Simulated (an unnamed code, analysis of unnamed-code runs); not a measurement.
# Li2ZnCl4 (Fd-3m): Li_Zn, q = 0, part 2 of 2

Aim: the structure, spin and electronic states of Li_Zn in Li2ZnCl4 (Fd-3m) with charge 0. The model is a cell of 56 host atoms with 1 Zn taken out and 1 Li put in.

unnamed code; plane-wave PAW DFT, PBEsol; relaxation and single points of a defect supercell.

So far: Starting point; Geometry, PBEsol.

## Step 3: Single point on the relaxed structure

Level of this step: plane-wave PAW DFT, PBEsol; single point of a neutral defect supercell on the structure relaxed with PBEsol; PAW set soft_1 (unnamed code).

This run also reports how far each state near the gap is spread, and the spin density at the nuclei.

File q0_M1.point/input.yaml:

```yaml
crystal:
  checkpoint: "../q0_M1.relax_smeared.run"
  host: checkpoint
basis:
  ecutwfc: 420
  xc_grid: 2
hamiltonian:
  xc: pbesol
  pseudopotentials: { kind: paw, paw: { folder: soft_1 }, xc_functional: pbe }
kpoints:
  mp_grid: { grid: [1, 1, 1] }
magnetization:
  spin_polarized: true
  initial_magnetization: 1
  spin_locking: { lock_magnetization: hard }
scf:
  occupations: { method: fermi_dirac, width: 0.01 }
  max_iter: 100
output:
  forces: true
  eigenvalues: true
  charged_corrections:
    epsilon: 3.24
    static_epsilon: 8.04
    defect_position: [0.25, 0.25, 0.25]
  eigenstates: { localisation: true }
  populations: true
  efg: {}
  band_densities: [{ bands: [v1, v1] }, { bands: [c1, c1] }]
  write_density: true
  write_potential: true
  volumetric_format: npy
  elf: true
checkpoint:
  read: "../q0_M1.relax_smeared.run"
  write: "../q0_M1.point.run"
  compress: false
  write_wavefunctions: false
  write_every: 100000
```

Run with:

```sh
$ dft run input.yaml --threads 4 --pin off --max-ram 7536MiB --backend cpu --events-out ev --progress --plain --runs-dir out
```

Numbers of over 12 decimals in the logs are rounded to 6 here.

What it wrote:

```text
[...]
crystal.checkpoint: the structure is that of <dir>, a `relax` run, at its step 4: its result, under pbesol at a charge of 0 e; 56 atoms read, 0 with a starting moment; crystal.structure_sha256 for this input is
[...]
Crystal: 56 atoms, lattice volume = 1071.315 Å³
Basis set: ecut = 420 eV, 20863 PW (Γ), exchange–correlation on 144×144×144 points (8 copies of the dense FFT grid, shifted against one another)
Bands: 236, of which v1, the nominal top of the filled ones, is band 180 counted from 1 (179 counted from 0)
Symmetry: 1 space group operations
[...]
k-points: 1
[...]
Stability of the state it starts from, as read at its close in the collinear treatment: not read negative (Ritz values of 1 − χ₀K, real part plus size of imaginary part, from 1.1 to 1.1, by its mixing steps under no symmetry); [...]
Starting moments: Σ|m| = 1 μB on 56 of 56 sites; this step starts from the density that it was given
[...]
SCF iter   1: F=—  HF=-60447.687440 eV  |F-HF|=—  |Δ(HF+E_count)|=         —  Δρ=6.14e-7 (↑5.62e-7 ↓6.14e-7)  dr2=1.53e-8  dr2_m=9.25e-11  M=1.000 μB ∫|m|=1.039 μB  β_m=0.30  ethr=1.35e-11  ⟨swp⟩=4.0  Hψ=1146  notcnv=0
[...]
spin=Collinear: Resta preconditioning applied to the charge; magnetization (m = ρ↑ − ρ↓) channel mixes plain (no charge-response kernel on spin).
SCF iter   2: F=-60447.687440 eV  HF=-60447.687440 eV  |F-HF|=9.31e-10  |Δ(HF+E_count)|=  5.68e-10  Δρ=3.72e-7 (↑3.46e-7 ↓3.72e-7)  dr2=5.97e-9  dr2_m=3.46e-11  M=1.000 μB ∫|m|=1.039 μB  ethr=4.27e-12  ⟨swp⟩=7.0  Hψ=2305  notcnv=0
SCF 1 converged in 2 iterations: F = -60447.687440 eV  dr2 = 5.97e-9
[...]
SCF converged after 2 iterations
[...]
Magnetization: 1.0000 μB (180.0000 up, 179.0000 down)
Absolute magnetization: 1.0400 μB (∫|ρ↑−ρ↓|, with the PAW one-centre terms)
[...]
Per-site moments (μB) at R_I (Å): [(0.000553506, 0.990857), (0.000561128, 0.990661), (0.000552093, 0.990645), [... 53 left out ...]
Free energy (F): -60447.687440 eV
[...]
Internal energy: -60447.668351 eV  (E = F + TS)
E sigma→0 (E₀):  -60447.677896 eV
Entropy (-TS):   -0.019089 eV (-0.341 meV/atom)
Fermi energy:    2.045274 (↑ 4.125867, ↓ 2.045274) eV
[...]
--- Forces (eV/Å), atoms counted from 1 ---
  atom   1  Li    -0.00007887     0.00014737    -0.00246627
  atom   2  Li     0.00051721    -0.00051466    -0.00084006
  [... 6 atoms left out ...]
  atom   9  Li     0.00056334     0.00115871    -0.00224425
  [... 1 atom left out ...]
  atom  11  Li    -0.00054997    -0.00010309     0.00098703
  [... 2 atoms left out ...]
  atom  14  Li    -0.00188908     0.00365017    -0.00204986
  atom  15  Li    -0.00175865     0.00092184     0.00215947
  [... 5 atoms left out ...]
  atom  21  Li     0.00149856     0.00409435     0.00495807
  [... 3 atoms left out ...]
  atom  25  Cl     0.00026677    -0.00176998    -0.00184123
  [... 7 atoms left out ...]
  atom  33  Cl    -0.00148114    -0.00184465    -0.00372229
  [... 15 atoms left out ...]
  atom  49  Cl    -0.00036053    -0.00120339    -0.00107365
  [... 3 atoms left out ...]
  atom  53  Cl    -0.00155390    -0.00290059     0.00090244
  [... 3 atoms left out ...]
  max |Σ_I F_I| component: 2.15e-5 eV/Å
--- PAW observables at the nuclei: V_zz in 10²¹ V/m², potentials from the cell's mean, atoms counted from 1 ---
  [... 2 lines on atoms farther from the defect left out ...]
  atom   2  Li V_zz =    +0.054733   η = 0.8652   by run symmetry: allowed
            electrostatic potential = -165.597335 V   contact ρ = 92.870648 e/Å³   contact ρ_s (e/Å³): all electrons -0.001901, valence -0.001858
  [... 12 lines on atoms farther from the defect left out ...]
  atom   9  Li V_zz =    +0.055185   η = 0.8722   by run symmetry: allowed
[...]
atom  11  Li V_zz =    +0.055401   η = 0.8810   by run symmetry: allowed
[...]
atom  14  Li V_zz =    +0.055002   η = 0.8676   by run symmetry: allowed
[...]
atom  15  Li V_zz =    +0.055112   η = 0.8810   by run symmetry: allowed
[...]
atom  21  Li V_zz =    +0.001455   η = 0.6003   by run symmetry: allowed
[...]
atom  25  Cl V_zz =    +2.474815   η = 0.0183   by run symmetry: allowed
[...]
atom  33  Cl V_zz =    +2.545023   η = 0.0247   by run symmetry: allowed
[...]
atom  49  Cl V_zz =    +2.487655   η = 0.0459   by run symmetry: allowed
[...]
atom  53  Cl V_zz =    +2.452457   η = 0.0384   by run symmetry: allowed
[...]
--- Band table (eV) ---
[...]
--- Löwdin populations: 56 sites ---
  site symbol       q [e]    m [muB]
     0     Li      2.3483    -0.0006
     1     Li      2.3482    -0.0006
  [... 6 atoms left out ...]
     8     Li      2.3483    -0.0006
  [... 1 atom left out ...]
    10     Li      2.3482    -0.0006
  [... 2 atoms left out ...]
    13     Li      2.3483    -0.0006
    14     Li      2.3483    -0.0006
  [... 5 atoms left out ...]
    20     Li      2.3273    -0.0009
  [... 3 atoms left out ...]
    24     Cl      7.5953     0.0614
  [... 7 atoms left out ...]
    32     Cl      7.5947     0.0622
  [... 15 atoms left out ...]
    48     Cl      7.5952     0.0615
  [... 3 atoms left out ...]
    52     Cl      7.5943     0.0629
  [... 3 atoms left out ...]
  spilling = 0.006508 (of n_electrons = 359.000000)
--- Band densities, each state counted as filled ---
  window                                       electrons  max residual (eV)  cut levels
  bands: [v1, v1]                    1.000000 + 1.000000             7.0e-9           2
  bands: [c1, c1]                    1.000000 + 1.000000             1.2e-5           0
```

The job ended after 16 s (4 threads of Arm Neoverse V2, shared host; peak memory 1.6 GiB).

From eigenstates.tsv, first k-point; energies on the run's zero. The participation number counts the atoms that a state is spread over, of 56; bands count from 0.

| spin | band | energy (eV) | occupation | participation | largest share on | share |
| --- | --- | --- | --- | --- | --- | --- |
| down | 174 | 1.883 | 1.00 | 13.5 | Cl53 | 0.16 |
| down | 175 | 1.911 | 1.00 | 17.0 | Cl53 | 0.10 |
| down | 176 | 1.911 | 1.00 | 17.0 | Cl53 | 0.10 |
| down | 177 | 2.038 | 0.68 | 33.2 | Cl33 | 0.06 |
| down | 178 | 2.038 | 0.67 | 33.0 | Cl33 | 0.06 |
| down | 179 | 2.039 | 0.65 | 33.0 | Cl53 | 0.06 |
| down | 180 | 6.241 | 0.00 | 20.2 | Zn19 | 0.10 |
| down | 181 | 6.657 | 0.00 | 16.6 | Zn22 | 0.12 |
| down | 182 | 7.947 | 0.00 | 8.4 | Zn19 | 0.25 |
| down | 183 | 7.948 | 0.00 | 7.6 | Zn17 | 0.31 |
| down | 184 | 7.951 | 0.00 | 7.6 | Zn18 | 0.30 |
| up | 174 | 1.842 | 1.00 | 14.7 | Cl49 | 0.15 |
| up | 175 | 1.871 | 1.00 | 17.3 | Cl33 | 0.10 |
| up | 176 | 1.871 | 1.00 | 17.3 | Cl33 | 0.10 |
| up | 177 | 2.006 | 1.00 | 34.0 | Cl49 | 0.06 |
| up | 178 | 2.006 | 1.00 | 34.0 | Cl33 | 0.06 |
| up | 179 | 2.006 | 1.00 | 34.1 | Cl33 | 0.06 |
| up | 180 | 6.235 | 0.00 | 20.2 | Zn19 | 0.10 |
| up | 181 | 6.649 | 0.00 | 16.6 | Zn22 | 0.12 |
| up | 182 | 7.938 | 0.00 | 8.5 | Zn19 | 0.25 |
| up | 183 | 7.939 | 0.00 | 7.6 | Zn17 | 0.31 |
| up | 184 | 7.941 | 0.00 | 7.6 | Zn18 | 0.30 |

Valence electrons by atom (Löwdin), nearest atoms first, with the excess over far atoms of the same element, which can also hold differences between inequivalent host sites (the log counts sites from 0):

| atom | distance from the centre (Å) | electrons | excess |
| --- | --- | --- | --- |
| Li21 | 0.01 | 2.327 | -0.022 |
| Cl25 | 2.36 | 7.595 | 0.016 |
| Cl53 | 2.36 | 7.594 | 0.015 |
| Cl33 | 2.36 | 7.595 | 0.015 |
| Cl49 | 2.37 | 7.595 | 0.016 |
| Li2 | 4.16 | 2.348 | -0.001 |
| Li14 | 4.17 | 2.348 | -0.001 |
| Li11 | 4.17 | 2.348 | -0.001 |

The largest moments in the atoms' spheres: Cl53 0.05, Cl33 0.05, Cl49 0.05, Cl25 0.05, Cl54 0.02, Cl56 0.02 μB.

Isotropic hyperfine couplings from the contact spin densities (Fermi contact term with core polarisation, no dipolar part), the largest:

| atom | isotope | distance from the centre (Å) | contact spin density (e/Å³) | A (MHz) |
| --- | --- | --- | --- | --- |
| Zn22 | 67Zn | 7.23 | -0.0814 | -3.4 |
| Zn24 | 67Zn | 7.23 | -0.0814 | -3.4 |
| Zn23 | 67Zn | 7.23 | -0.0809 | -3.4 |
| Zn17 | 67Zn | 4.41 | -0.0674 | -2.8 |
| Zn18 | 67Zn | 4.42 | -0.0672 | -2.8 |
| Zn20 | 67Zn | 4.42 | -0.0671 | -2.8 |
| Zn19 | 67Zn | 4.41 | -0.0670 | -2.8 |
| Cl53 | 35Cl | 2.36 | 0.0200 | 1.3 |
| Cl33 | 35Cl | 2.36 | 0.0197 | 1.3 |
| Cl25 | 35Cl | 2.36 | 0.0195 | 1.3 |

Spin density in the ac plane at fractional y = 0.250, through the centre, with atoms of Li and Zn within 0.45 Å of it.

Values in units of 1e-3 e/Å³, 13 rows by 16 columns, each cell a mean:
```
-0.1  0.0  0.1  0.0  0.0  0.1  0.1  0.0  0.0  0.1  0.1  0.0  0.0  0.0  0.1  0.0
 0.0  0.5  0.7  0.2  0.0  0.5  0.7  0.1  0.0  0.2  0.2 -0.1 -0.1  0.1  0.3  0.0
 0.0  0.2  0.2  0.0  0.0  0.1  0.2  0.0  0.0  0.0 -0.1  1.7  3.7 -0.1  0.0  0.0
 0.0  0.1  0.0  0.0  0.0  0.0  0.1  0.0  0.0  0.0 -0.2  3.9  8.2 -0.1 -0.1  0.0
 0.0  0.5  0.6  0.1  0.0  0.5  0.7  0.1  0.0  0.2  0.1 -0.1 -0.2  0.1  0.2  0.0
 0.0  0.2  0.3  0.1  0.0  0.3  0.3  0.0  0.0  0.1  0.1  0.0  0.0  0.1  0.2  0.0
 0.0  0.0  0.0 -0.1 -0.1  0.0  0.0  0.0 -0.1  0.0  0.0  0.0  0.0  0.0  0.0 -0.1
 0.1  0.7  0.7  0.1  0.0  0.4  0.7  0.2 -0.1  0.3  0.5  0.1  0.0  0.4  0.5  0.0
 0.0  0.5  0.5  0.1  0.0  0.4  0.5  0.1  0.0  0.4  0.5  0.1  0.0  0.4  0.5  0.0
-0.1 -0.1 -0.1  0.0  0.0 -0.1 -0.1 -0.1 -0.1  0.0  0.0  0.0  0.0  0.0  0.0  0.0
 0.0  0.3  0.3  0.0  0.0  0.3  0.4  0.1 -0.1  0.3  0.3  0.0  0.0  0.2  0.4  0.0
 0.1  0.7  0.7  0.1  0.0  0.5  0.8  0.3 -0.1  0.4  0.6  0.1  0.0  0.5  0.6  0.0
 0.0  0.1  0.1  0.0 -0.1  0.1  0.1  0.0 -0.1  0.0  0.0  0.0  0.0  0.0  0.0 -0.1
```
Columns run along a (10.2 Å), rows up along c (10.2 Å). Atoms in or near the plane, at fractional coordinates: Li at (0.25, 0.25), Zn at (0.75, 0.75).

Electrostatic potential energy in the ac plane at fractional y = 0.250, through the centre, with atoms of Li and Zn within 0.45 Å of it. With pseudopotentials it is smooth inside the atoms' cores, unlike the true potential.

Values in eV, 13 rows by 16 columns, each cell a mean:
```
  9   8   8   8   8   8   8   8   9   9   8   9   9   9   9   9
  8   6   5   7   7   6   6   8   9   8   6   5   4   6   8   9
  9   7   7   7   8   7   7   8   9   8   1 -14 -15  -4   7   9
  9   8   7   8   8   7   8   8   9   8  -1 -15 -16  -6   7   9
  8   6   6   7   7   6   6   8   9   8   6   1  -1   5   7   9
  8   7   7   8   8   7   7   8   9   8   8   8   8   8   8   9
  9   9   9   9   9   9   9   9   9   9   8   9   9   9   8   9
  9   9   8   9   9   9   9   9   8   7   6   8   8   7   6   8
  9   9   7   3   2   6   8   9   8   7   6   7   7   6   6   8
  9   9   5 -12 -15   1   8   9   9   8   7   8   8   7   8   9
  9   9   6  -1  -4   5   8   9   9   7   6   7   8   7   7   8
  9   9   8   8   8   8   8   9   8   6   6   7   8   6   6   8
  9   9   9   9   9   9   9   9   9   8   8   9   9   8   8   9
```
Columns run along a (10.2 Å; values clipped at the 3rd and 97th percentile), rows up along c (10.2 Å). Atoms in or near the plane, at fractional coordinates: Li at (0.25, 0.25), Zn at (0.75, 0.75).

Valence density in the ac plane at fractional y = 0.250, through the centre, with atoms of Li and Zn within 0.45 Å of it. It is the smooth field of the valence electrons, not physical close to the nuclei.

Ten steps, logarithmic in the rise over the least value, from '_' (0 e/Å³) to '@' (25 e/Å³), each cell a mean:
```
__________________________________________________________
__________________________________________________________
______....__________....__________________________________
______....__________....____________..............________
______________________________________..--++++--..________
______________________________________::**@@@@**::________
______________________________________..++%%%%++..________
______________________________________..::----::..________
______....__________....______________..............______
______....__________....__________________________________
__________________________________________________________
__________________________________________________________
__________________________________________________________
__________________________________________________________
__________________________________......________......____
__________________________________....____________..______
____________..--::________________________________________
____________++##++________________________________________
____________==**==________________________________________
__________________________________________________________
__________________________________......________......____
____________________________________..____________..______
__________________________________________________________
__________________________________________________________
```
Columns run along a (10.2 Å), rows up along c (10.2 Å). Atoms in or near the plane, at fractional coordinates: Li at (0.25, 0.25), Zn at (0.75, 0.75).

From the caveats of place-levels on the PBEsol run of this state at the zone centre alone, each cut to its opening words:

- charge 0 (1 μB): its only k-point is the zone centre, where a defect's energies can be off by tenths of an eV or more

## Step 4: Results

```
charge                                                                 : 0
total moment                                                           : 1.00 μB, locked in the input
energy gained in the first finished relaxation of this state as set up : 0.38 eV, from the randomly displaced start
largest displacement from the ideal sites                              : 0.09 Å
neighbours of Li21                                                     : Cl 2.36, Cl 2.36, Cl 2.36, Cl 2.37, Li 4.17, Li 4.17, Li 4.17, Li 4.17, Li 4.17, Li 4.17, Li 4.17, Li 4.17, Li 4.17, Li 4.18 Å
move of Li21 off its site                                              : 0.00 Å
states at the filling edge                                             : filled in part
largest moment in an atom's sphere                                     : 0.05 μB on Cl53; 3 others come within a tenth of that
```

At charge 0 the cell relaxes by 0.38 eV from its start (a figure that depends in part on that start) in its first finished relaxation; after the last one (PBEsol) atoms stand up to 0.09 Å from the ideal sites. place-levels (PBEsol) holds charge 0 at 1 μB, and puts (0/−1) at 0.27 eV above the valence top, with a gap of 4.19 eV. The energy fell by 0.385 eV from the randomly displaced start; against the sites as typed, Cl33 ends farthest off, by 0.09 Å, once the mean shift is taken out. Under PBEsol at the zone centre alone, some levels at the filling edge are filled in part, under a smearing of 0.01 eV. Under PBEsol the spin or a carrier reads as spread out; as far as it is, those hyperfine couplings shrink as the cell grows and aren't those of a centre alone. Limits: sampling at the zone centre alone can move energies of charged and open-shell states by tenths of an eV or more in cells of this size; PBEsol makes the gap too small and tends to spread out bound carriers.

[Logs are printed without paths, hosts, clocks, repeated set-up lines and the standing remarks that a program may print on its own settings, such as how far it seeks lower states.]

[Hosts, paths, dates, database ids (printed as entryN), source tags and the programs' standing remarks are cut or masked in the printed files.]

[A defect's name tells the site on which it was built; relaxed atoms can leave that site.]

[For some hosts the program warned that the k-mesh of the response run may be too coarse for force constants and the static dielectric constant; such warnings are not shown here.]
